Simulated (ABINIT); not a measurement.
# AlN: electron–phonon self-energy of the band edges in ABINIT

How far do phonons shift the band edges of AlN, and how fast does the sum over wavevectors converge?

Program: ABINIT 10.8.3. Level of theory: DFT LDA, scalar-relativistic, plane waves, PseudoDojo norm-conserving pseudopotentials. Results are calculated unless marked as measured.

The database entry behind the starting cell differs from later determinations by our own check (inner coordinate u about 0.002 short), so it need not match the best structure at ambient conditions.

## (1) Set-up

The structure is hexagonal, space group P6_3mc (No. 186). The conventional cell has a = 3.113 Å, b = 3.113 Å, c = 4.981 Å, α = 90.00°, β = 90.00°, γ = 120.00°. Nearest to Al lie 4 N at 1.89 Å. Nearest to N lie 4 Al at 1.89 Å. Farther neighbours and most contacts between anions are not listed.

## (2) Ground state

The ground state, with its potential written out for the Sternheimer part of the self-energy.

gs.abi reads:

```
# ground state
tolvrs 1.0d-16
prtden 1
prtwf 1

# basis, mesh and filling
ecut 42.0
ngkpt 6 6 4
nshiftk 1
shiftk 0.0 0.0 0.0
istwfk *1
occopt 1
nband 8
nstep 100
diemac 9.0
prtebands 0
prtgsr 0

# cell and atoms
acell 3*1.0 Angstrom
rprim 
    3.113 0.0 0.0
    -1.5565 2.69593708 0.0
    0.0 0.0 4.981
ntypat 2
znucl 13 7
natom 4
typat 1 1 2 2
xred 
    0.33333333 0.66666667 0.0
    0.66666667 0.33333333 0.5
    0.33333333 0.66666667 0.38
    0.66666667 0.33333333 0.88
pp_dirpath "./pseudo"
pseudos "Al.upf, N.upf"

prtpot 1
```

The run is started by

```bash
$ OMP_NUM_THREADS=1 mpirun -n 4 abinit gs.abi > gs.log
```

Numbers of over 12 decimals in the logs are rounded to 6 here.

The log of the run:

```text
- input  file    -> gs.abi
- output file    -> gs.abo
- root for input  files -> gsi
- root for output files -> gso

 Symmetries : space group P6_3 m c (#186); Bravais hP (primitive hexag.)
================================================================================
 Values of the parameters that define the memory need of the present run
     intxc =       0    ionmov =       0      iscf =       7    lmnmax =       6
     lnmax =       6     mgfft =      60  mpssoang =       3    mqgrid =    3001
[...]
xangst     -3.4573377293E-17  1.7972913867E+00  0.0000000000E+00
[...]
xcart     -6.5334214331E-17  3.3963884893E+00  0.0000000000E+00
[...]
xred      3.3333333333E-01  6.6666666667E-01  0.0000000000E+00
[...]
3.3333333333E-01  6.6666666667E-01  3.8000000000E-01
                       6.6666666667E-01  3.3333333333E-01  8.8000000000E-01
            znucl       13.00000    7.00000

================================================================================
[key lines of the parts left out:]
pressure_GPa:  -5.8438E+00
```

Elapsed: 9.4 s, on 4 MPI ranks of Arm Neoverse V1, shared host; peak memory 0.08 GiB; 37 s of CPU time.

This step gave:

* free energy: -698.9659 eV
* volume per atom: 10.45 Å³
* pressure: -5.844 GPa

Forces of up to 0.12 eV/Å remain, so this geometry is not at rest at this level. At -5.8 GPa the cell is away from the equilibrium volume of this level: left free, it would shrink.

## (3) Linear response on the coarse mesh

Phonons and first-order potentials on the 3×3×2 mesh, with the field response for the long-range dipole terms.

dfpt.abi reads:

```
ndtset 7

# common to the responses
getwfk_filepath "gso_WFK"
nqpt 1
kptopt 3
rfphon 1
rfatpol 1 4
rfdir 1 1 1
tolvrs 1.0d-08
prtpot 1
prtwf 0
prepgkk 0

# d/dk
qpt1 0.0 0.0 0.0
kptopt1 2
rfphon1 0
rfelfd1 2
iscf1 -3
tolvrs1 0.0
tolwfr1 1.0d-18
prtwf1 1
prtpot1 0

# zone centre: displacements and field
qpt2 0.0 0.0 0.0
kptopt2 2
rfelfd2 3
getddk2 1

# the other wavevectors
qpt3 0.3333333333 0.0 0.0
qpt4 0.3333333333 0.3333333333 0.0
qpt5 0.0 0.0 0.5
qpt6 0.3333333333 0.0 0.5
qpt7 0.3333333333 0.3333333333 0.5
getwfq_filepath3 "gso_WFK"
getwfq_filepath4 "gso_WFK"
getwfq_filepath5 "gso_WFK"
getwfq_filepath6 "gso_WFK"
getwfq_filepath7 "gso_WFK"

# basis, mesh and filling
ecut 42.0
ngkpt 6 6 4
nshiftk 1
shiftk 0.0 0.0 0.0
istwfk *1
occopt 1
nband 8
nstep 100
diemac 9.0
prtebands 0
prtgsr 0

# cell and atoms
acell 3*1.0 Angstrom
rprim 
    3.113 0.0 0.0
    -1.5565 2.69593708 0.0
    0.0 0.0 4.981
ntypat 2
znucl 13 7
natom 4
typat 1 1 2 2
xred 
    0.33333333 0.66666667 0.0
    0.66666667 0.33333333 0.5
    0.33333333 0.66666667 0.38
    0.66666667 0.33333333 0.88
pp_dirpath "./pseudo"
pseudos "Al.upf, N.upf"
```

The run is started by

```bash
$ OMP_NUM_THREADS=1 mpirun -n 4 abinit dfpt.abi > dfpt.log
```

The log of the run:

```text
- input  file    -> dfpt.abi
- output file    -> dfpt.abo
- root for input  files -> dfpti
- root for output files -> dfpto

 DATASET    1 : space group P6_3 m c (#186); Bravais hP (primitive hexag.)
================================================================================
 Values of the parameters that define the memory need for DATASET  1 (RF).
     intxc =       0      iscf =      -3    lmnmax =       6     lnmax =       6
     mgfft =      60  mpssoang =       3    mqgrid =    3001     natom =       4
[...]
[...]
                       outvars : Printing only first  50 k-points.
           xangst     -3.4573377293E-17  1.7972913867E+00  0.0000000000E+00
[...]
xcart     -6.5334214331E-17  3.3963884893E+00  0.0000000000E+00
[...]
xred      3.3333333333E-01  6.6666666667E-01  0.0000000000E+00
[...]
3.3333333333E-01  6.6666666667E-01  3.8000000000E-01
                       6.6666666667E-01  3.3333333333E-01  8.8000000000E-01
            znucl       13.00000    7.00000

================================================================================
```

Run time: 16 min. Hardware: 4 MPI ranks; peak memory 0.15 GiB.

ε∞:

```
4.46 0.00 0.00
0.00 4.46 0.00
0.00 0.00 4.60
```

The principal values of the ε∞ are 4.46, 4.46 and 4.60.

## (4) Bands for the sum, k-mesh 3×3×2

The sum over wavevectors needs wavefunctions at k + q, with a few empty bands.

nscf3_18.abi reads:

```
# bands on the mesh of the sum
iscf -2
getden_filepath "gso_DEN"
tolwfr 1.0d-16
nbdbuf 4
prtwf 1

# basis, mesh and filling
ecut 42.0
ngkpt 3 3 2
nshiftk 1
shiftk 0.0 0.0 0.0
istwfk *1
occopt 1
nband 22
nstep 100
diemac 9.0
prtebands 0
prtgsr 0

# cell and atoms
acell 3*1.0 Angstrom
rprim 
    3.113 0.0 0.0
    -1.5565 2.69593708 0.0
    0.0 0.0 4.981
ntypat 2
znucl 13 7
natom 4
typat 1 1 2 2
xred 
    0.33333333 0.66666667 0.0
    0.66666667 0.33333333 0.5
    0.33333333 0.66666667 0.38
    0.66666667 0.33333333 0.88
pp_dirpath "./pseudo"
pseudos "Al.upf, N.upf"
```

The run is started by

```bash
$ OMP_NUM_THREADS=1 mpirun -n 4 abinit nscf3_18.abi > nscf3_18.log
```

The log of the run:

```text
- input  file    -> nscf3_18.abi
- output file    -> nscf3_18.abo
- root for input  files -> nscf3_18i
- root for output files -> nscf3_18o

 Symmetries : space group P6_3 m c (#186); Bravais hP (primitive hexag.)
================================================================================
 Values of the parameters that define the memory need of the present run
     intxc =       0    ionmov =       0      iscf =      -2    lmnmax =       6
     lnmax =       6     mgfft =      60  mpssoang =       3    mqgrid =    3001
[...]
typat      1  1  2  2
              wtk        0.05556    0.33333    0.11111    0.05556    0.33333    0.11111
           xangst     -3.4573377293E-17  1.7972913867E+00  0.0000000000E+00
[...]
xcart     -6.5334214331E-17  3.3963884893E+00  0.0000000000E+00
[...]
xred      3.3333333333E-01  6.6666666667E-01  0.0000000000E+00
[...]
3.3333333333E-01  6.6666666667E-01  3.8000000000E-01
                       6.6666666667E-01  3.3333333333E-01  8.8000000000E-01
            znucl       13.00000    7.00000

================================================================================
```

The job ended after 5.8 s (4 MPI ranks; peak memory 0.07 GiB; 23 s of CPU time).

This step gave:

* gap on the mesh of this run: 4.255 eV

## (5) Self-energy, k-mesh 3×3×2, fine mesh 3×3×2

The Fan–Migdal and Debye–Waller terms at the band edges. High empty bands enter by the Sternheimer equation, and the divergence of polar coupling at the zone centre is integrated analytically.

eph_q3.abi reads:

```
# electron-phonon self-energy
optdriver 7
eph_task 4
getddb_filepath "merged_DDB"
getdvdb_filepath "merged_DVDB"
getwfk_filepath "nscf3_18o_WFK"
getpot_filepath "gso_POT"
ddb_ngqpt 3 3 2
eph_ngqpt_fine 3 3 2
eph_stern 1
eph_intmeth 1
zcut 0.01 eV
tmesh 0.0 100.0 9
gw_qprange 0
symsigma 1
eph_frohl_ntheta 12
nfreqsp 241
freqspmax 2.4 eV
prtphdos 0
mixprec 1
boxcutmin 1.1
tolwfr 1.0d-14

# basis, mesh and filling
ecut 42.0
ngkpt 3 3 2
nshiftk 1
shiftk 0.0 0.0 0.0
istwfk *1
occopt 1
nband 18
nstep 100
diemac 9.0
prtebands 0
prtgsr 0

# cell and atoms
acell 3*1.0 Angstrom
rprim 
    3.113 0.0 0.0
    -1.5565 2.69593708 0.0
    0.0 0.0 4.981
ntypat 2
znucl 13 7
natom 4
typat 1 1 2 2
xred 
    0.33333333 0.66666667 0.0
    0.66666667 0.33333333 0.5
    0.33333333 0.66666667 0.38
    0.66666667 0.33333333 0.88
pp_dirpath "./pseudo"
pseudos "Al.upf, N.upf"
```

mrgddb.in reads:

```
merged_DDB
merged
6
dfpto_DS2_DDB
dfpto_DS3_DDB
dfpto_DS4_DDB
dfpto_DS5_DDB
dfpto_DS6_DDB
dfpto_DS7_DDB
```

mrgdv.in reads:

```
merged_DVDB
merged
28
dfpto_DS2_POT1
dfpto_DS2_POT3
dfpto_DS2_POT7
dfpto_DS2_POT9
dfpto_DS3_POT1
dfpto_DS3_POT2
dfpto_DS3_POT3
dfpto_DS3_POT7
dfpto_DS3_POT8
dfpto_DS3_POT9
dfpto_DS4_POT1
dfpto_DS4_POT3
dfpto_DS4_POT7
dfpto_DS4_POT9
dfpto_DS5_POT1
dfpto_DS5_POT3
dfpto_DS5_POT7
dfpto_DS5_POT9
dfpto_DS6_POT1
dfpto_DS6_POT2
dfpto_DS6_POT3
dfpto_DS6_POT7
dfpto_DS6_POT8
dfpto_DS6_POT9
dfpto_DS7_POT1
dfpto_DS7_POT3
dfpto_DS7_POT7
dfpto_DS7_POT9
```

The run is started by

```bash
$ OMP_NUM_THREADS=1 mpirun -n 4 abinit eph_q3.abi > eph_q3.log
```

The log of the run:

```text
- input  file    -> eph_q3.abi
- output file    -> eph_q3.abo
- root for input  files -> eph_q3i
- root for output files -> eph_q3o

 Symmetries : space group P6_3 m c (#186); Bravais hP (primitive hexag.)
================================================================================
 Values of the parameters that define the memory need of the present run
     intxc =       0    ionmov =       0      iscf =       7    lmnmax =       6
     lnmax =       6     mgfft =      32  mpssoang =       3    mqgrid =    3001
[...]
typat      1  1  2  2
           xangst     -3.4573377293E-17  1.7972913867E+00  0.0000000000E+00
[...]
xcart     -6.5334214331E-17  3.3963884893E+00  0.0000000000E+00
[...]
xred      3.3333333333E-01  6.6666666667E-01  0.0000000000E+00
[...]
3.3333333333E-01  6.6666666667E-01  3.8000000000E-01
                       6.6666666667E-01  3.3333333333E-01  8.8000000000E-01
             zcut      3.67493222E-04 Hartree
            znucl       13.00000    7.00000

================================================================================
```

The job ended after 4.1 s (4 MPI ranks; peak memory 0.09 GiB).

Bands 1 to 8 are filled. Self energy, by row:

| T (K) | k1 | k2 | k3 | band | E_KS (eV) | E_QP (eV) | E_QP - E_KS (eV) | Re Sigma(E_KS) (eV) | Im Sigma(E_KS) (eV) | Z | Fan-Migdal (eV) | Debye-Waller (eV) |
| --- | --- | --- | --- | --- | --- | --- | --- | --- | --- | --- | --- | --- |
| 0 | 0 | 0 | 0 | 8 | 5.659 | 5.891 | 0.232 | 0.282 | -0.001 | 0.824 | -2.268 | 2.549 |
| 0 | 0 | 0 | 0 | 9 | 9.915 | 9.61 | -0.304 | -0.313 | 0 | 0.972 | -0.552 | 0.239 |
| 300 | 0 | 0 | 0 | 8 | 5.659 | 5.899 | 0.24 | 0.299 | -0.001 | 0.803 | -3.065 | 3.365 |
| 300 | 0 | 0 | 0 | 9 | 9.915 | 9.587 | -0.328 | -0.34 | 0 | 0.965 | -0.662 | 0.322 |
| 600 | 0 | 0 | 0 | 8 | 5.659 | 5.914 | 0.255 | 0.348 | -0.001 | 0.731 | -4.984 | 5.332 |
| 600 | 0 | 0 | 0 | 9 | 9.915 | 9.525 | -0.39 | -0.412 | -0.001 | 0.946 | -0.927 | 0.515 |

Non-adiabatic Allen-Heine-Cardona theory, fixed cell. Shift of the fundamental gap, on the mass shell against temperature:

| temperature (K) | shift of the fundamental gap, on the mass shell (meV) |
| --- | --- |
| 0 | -595 |
| 100 | -597 |
| 200 | -611 |
| 300 | -639 |
| 400 | -676 |
| 500 | -716 |
| 600 | -760 |
| 700 | -806 |
| 800 | -853 |

## (6) Self-energy, k-mesh 6×6×4, fine mesh 6×6×4

A denser mesh for the sum, with the potentials interpolated from the coarse one.

eph_q6.abi, as its differences from eph_q3.abi of step 5:

```diff
@@ -5,6 +5,6 @@
 getdvdb_filepath "merged_DVDB"
-getwfk_filepath "nscf3_18o_WFK"
+getwfk_filepath "nscf6_18o_WFK"
 getpot_filepath "gso_POT"
 ddb_ngqpt 3 3 2
-eph_ngqpt_fine 3 3 2
+eph_ngqpt_fine 6 6 4
 eph_stern 1
@@ -25,3 +25,3 @@
 ecut 42.0
-ngkpt 3 3 2
+ngkpt 6 6 4
 nshiftk 1
```

The run is started by

```bash
$ OMP_NUM_THREADS=1 mpirun -n 4 abinit eph_q6.abi > eph_q6.log
```

The log of the run:

```text
- input  file    -> eph_q6.abi
- output file    -> eph_q6.abo
- root for input  files -> eph_q6i
- root for output files -> eph_q6o

 Symmetries : space group P6_3 m c (#186); Bravais hP (primitive hexag.)
================================================================================
 Values of the parameters that define the memory need of the present run
     intxc =       0    ionmov =       0      iscf =       7    lmnmax =       6
     lnmax =       6     mgfft =      32  mpssoang =       3    mqgrid =    3001
[...]
typat      1  1  2  2
           xangst     -3.4573377293E-17  1.7972913867E+00  0.0000000000E+00
[...]
xcart     -6.5334214331E-17  3.3963884893E+00  0.0000000000E+00
[...]
xred      3.3333333333E-01  6.6666666667E-01  0.0000000000E+00
[...]
3.3333333333E-01  6.6666666667E-01  3.8000000000E-01
                       6.6666666667E-01  3.3333333333E-01  8.8000000000E-01
             zcut      3.67493222E-04 Hartree
            znucl       13.00000    7.00000

================================================================================
```

Run time: 6.2 s. Hardware: 4 MPI ranks; peak memory 0.11 GiB.

Bands 1 to 8 are filled. Self energy, by row:

| T (K) | k1 | k2 | k3 | band | E_KS (eV) | E_QP (eV) | E_QP - E_KS (eV) | Re Sigma(E_KS) (eV) | Im Sigma(E_KS) (eV) | Z | Fan-Migdal (eV) | Debye-Waller (eV) |
| --- | --- | --- | --- | --- | --- | --- | --- | --- | --- | --- | --- | --- |
| 0 | 0 | 0 | 0 | 8 | 5.659 | 5.907 | 0.248 | 0.322 | -0.003 | 0.772 | -2.327 | 2.649 |
| 0 | 0 | 0 | 0 | 9 | 9.915 | 9.702 | -0.213 | -0.221 | 0 | 0.961 | -0.469 | 0.248 |
| 300 | 0 | 0 | 0 | 8 | 5.659 | 5.936 | 0.277 | 0.387 | -0.004 | 0.715 | -3.351 | 3.738 |
| 300 | 0 | 0 | 0 | 9 | 9.915 | 9.677 | -0.238 | -0.25 | -0.001 | 0.951 | -0.604 | 0.354 |
| 600 | 0 | 0 | 0 | 8 | 5.659 | 5.969 | 0.31 | 0.555 | -0.008 | 0.557 | -5.511 | 6.066 |
| 600 | 0 | 0 | 0 | 9 | 9.915 | 9.61 | -0.304 | -0.329 | -0.001 | 0.926 | -0.905 | 0.577 |

Non-adiabatic Allen-Heine-Cardona theory, fixed cell. Shift of the fundamental gap, on the mass shell against temperature:

| temperature (K) | shift of the fundamental gap, on the mass shell (meV) |
| --- | --- |
| 0 | -543 |
| 100 | -549 |
| 200 | -581 |
| 300 | -637 |
| 400 | -711 |
| 500 | -794 |
| 600 | -884 |
| 700 | -979 |
| 800 | -1075 |

On the mass shell the zero-point shift moves by +52 meV from the mesh before.

## (7) The electron–phonon self-energy, k-mesh 12×12×8, fine mesh 12×12×8

A denser mesh for the sum, with the potentials interpolated from the coarse one.

eph_q12.abi, as its differences from eph_q6.abi of step 6:

```diff
@@ -5,6 +5,6 @@
 getdvdb_filepath "merged_DVDB"
-getwfk_filepath "nscf6_18o_WFK"
+getwfk_filepath "nscf12_18o_WFK"
 getpot_filepath "gso_POT"
 ddb_ngqpt 3 3 2
-eph_ngqpt_fine 6 6 4
+eph_ngqpt_fine 12 12 8
 eph_stern 1
@@ -25,3 +25,3 @@
 ecut 42.0
-ngkpt 6 6 4
+ngkpt 12 12 8
 nshiftk 1
```

The run is started by

```bash
$ OMP_NUM_THREADS=1 mpirun -n 4 abinit eph_q12.abi > eph_q12.log
```

The log of the run:

```text
- input  file    -> eph_q12.abi
- output file    -> eph_q12.abo
- root for input  files -> eph_q12i
- root for output files -> eph_q12o

 Symmetries : space group P6_3 m c (#186); Bravais hP (primitive hexag.)
================================================================================
 Values of the parameters that define the memory need of the present run
     intxc =       0    ionmov =       0      iscf =       7    lmnmax =       6
     lnmax =       6     mgfft =      32  mpssoang =       3    mqgrid =    3001
[...]
typat      1  1  2  2
           xangst     -3.4573377293E-17  1.7972913867E+00  0.0000000000E+00
[...]
xcart     -6.5334214331E-17  3.3963884893E+00  0.0000000000E+00
[...]
xred      3.3333333333E-01  6.6666666667E-01  0.0000000000E+00
[...]
3.3333333333E-01  6.6666666667E-01  3.8000000000E-01
                       6.6666666667E-01  3.3333333333E-01  8.8000000000E-01
             zcut      3.67493222E-04 Hartree
            znucl       13.00000    7.00000

================================================================================
```

The job ended after 16 s (4 MPI ranks; peak memory 0.18 GiB; 62 s of CPU time).

Bands 1 to 8 are filled; E_QP and Z are left blank where the level sits near a pole and the linearised equation fails. Self energy, by row:

| T (K) | k1 | k2 | k3 | band | E_KS (eV) | E_QP (eV) | E_QP - E_KS (eV) | Re Sigma(E_KS) (eV) | Im Sigma(E_KS) (eV) | Z | Fan-Migdal (eV) | Debye-Waller (eV) |
| --- | --- | --- | --- | --- | --- | --- | --- | --- | --- | --- | --- | --- |
| 0 | 0 | 0 | 0 | 8 | 5.659 | 5.864 | 0.205 | 0.311 | -0.005 | 0.659 | -2.365 | 2.676 |
| 0 | 0 | 0 | 0 | 9 | 9.915 | 9.743 | -0.171 | -0.183 | -0.001 | 0.934 | -0.434 | 0.25 |
| 300 | 0 | 0 | 0 | 8 | 5.659 | 5.88 | 0.221 | 0.4 | -0.009 | 0.552 | -3.54 | 3.94 |
| 300 | 0 | 0 | 0 | 9 | 9.915 | 9.718 | -0.197 | -0.214 | -0.001 | 0.919 | -0.586 | 0.372 |
| 600 | 0 | 0 | 0 | 8 | 5.659 | - | - | 0.6 | -0.02 | - | -5.868 | 6.468 |
| 600 | 0 | 0 | 0 | 9 | 9.915 | 9.652 | -0.263 | -0.299 | -0.001 | 0.878 | -0.911 | 0.612 |

Non-adiabatic Allen-Heine-Cardona theory, fixed cell. Shift of the fundamental gap, on the mass shell against temperature:

| temperature (K) | shift of the fundamental gap, on the mass shell (meV) |
| --- | --- |
| 0 | -494 |
| 100 | -505 |
| 200 | -547 |
| 300 | -614 |
| 400 | -699 |
| 500 | -795 |
| 600 | -899 |
| 700 | -1008 |
| 800 | -1120 |

On the mass shell the zero-point shift moves by +49 meV from the mesh before.

## (8) Bands for the sum, k-mesh 18×18×12

The geometry of step 4 again, with the k-mesh changed.

nscf18_18.abi, as its differences from nscf3_18.abi of step 4:

```diff
@@ -9,3 +9,3 @@
 ecut 42.0
-ngkpt 3 3 2
+ngkpt 18 18 12
 nshiftk 1
```

The mesh is denser.

The run is started by

```bash
$ OMP_NUM_THREADS=1 mpirun -n 4 abinit nscf18_18.abi > nscf18_18.log
```

The log of the run:

```text
- input  file    -> nscf18_18.abi
- output file    -> nscf18_18.abo
- root for input  files -> nscf18_18i
- root for output files -> nscf18_18o

 Symmetries : space group P6_3 m c (#186); Bravais hP (primitive hexag.)
================================================================================
 Values of the parameters that define the memory need of the present run
     intxc =       0    ionmov =       0      iscf =      -2    lmnmax =       6
     lnmax =       6     mgfft =      60  mpssoang =       3    mqgrid =    3001
[...]
[...]
                       outvars : Printing only first  50 k-points.
           xangst     -3.4573377293E-17  1.7972913867E+00  0.0000000000E+00
[...]
xcart     -6.5334214331E-17  3.3963884893E+00  0.0000000000E+00
[...]
xred      3.3333333333E-01  6.6666666667E-01  0.0000000000E+00
[...]
3.3333333333E-01  6.6666666667E-01  3.8000000000E-01
                       6.6666666667E-01  3.3333333333E-01  8.8000000000E-01
            znucl       13.00000    7.00000

================================================================================
```

Wall time 1.9 min (4 MPI ranks); peak memory 0.15 GiB; 7.6 min of CPU time.

[end of part 1 of 2]

[Launcher and loader lines and one remark on files are left out of these logs.]

[Logs are printed without paths, hosts, clocks, repeated set-up lines and the standing remarks that a program may print on its own settings, such as how far it seeks lower states.]

[Hosts, paths, dates, database ids (printed as entryN), source tags and the programs' standing remarks are cut or masked in the printed files.]
